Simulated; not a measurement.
Planning a run of the program on InAgTe2 (I-42d). The input:

```yaml
crystal:
  lattice:
    - [-3.2336, 3.2336, 6.31655]
    - [3.2336, -3.2336, 6.31655]
    - [3.2336, 3.2336, -6.31655]
  atoms:
    - { symbol: In, position: [0.5, 0.5, 0.0] }
    - { symbol: In, position: [0.25, 0.75, 0.5] }
    - { symbol: Ag, position: [0.0, 0.0, 0.0] }
    - { symbol: Ag, position: [0.75, 0.25, 0.5] }
    - { symbol: Te, position: [0.375, 0.3681084196, 0.4931084196] }
    - { symbol: Te, position: [0.6318915804, 0.125, 1.0068915804] }
    - { symbol: Te, position: [0.875, 0.8818915804, 0.5068915804] }
    - { symbol: Te, position: [0.1181084196, 0.625, -0.0068915804] }
kpoints:
  mp_grid: { grid: [6, 6, 6] }
hamiltonian:
  xc: pbe
scf:
  occupations: { method: fixed }
  n_extra_bands: 181
output:
  optics: { e_range: [0, 25], de: 0.1, sigma: 0.2 }
```

```sh
dft run input.yaml --threads 24 --pin off --max-ram 82944MiB --backend cuda --events-out ev --progress --plain --runs-dir out --devices 1 --max-vram 78GiB
```

Estimate wall time and host memory on 1 × NVIDIA GB200 (shared by 2 runs) with 24 threads of Arm Neoverse V2, shared host.

It took 42 s; on shared hardware allow 21 s to 83 s. Peak host memory was 6.2 GiB.

[Paths, hosts, dates, memory and timing lines, banners, echoed tables and standing remarks are left out of the program output.]

[Logs are printed without paths, hosts, clocks, repeated set-up lines and the standing remarks that a program may print on its own settings, such as how far it seeks lower states.]

[Runs of the session that timed out or met a known fault of the program may be left out.]

[Cells called generated may have been cut or substituted from an entry of the Crystallography Open Database or the Materials Project.]

[Hosts, paths, dates, database ids (printed as entryN), source tags and the programs' standing remarks are cut or masked in the printed files.]
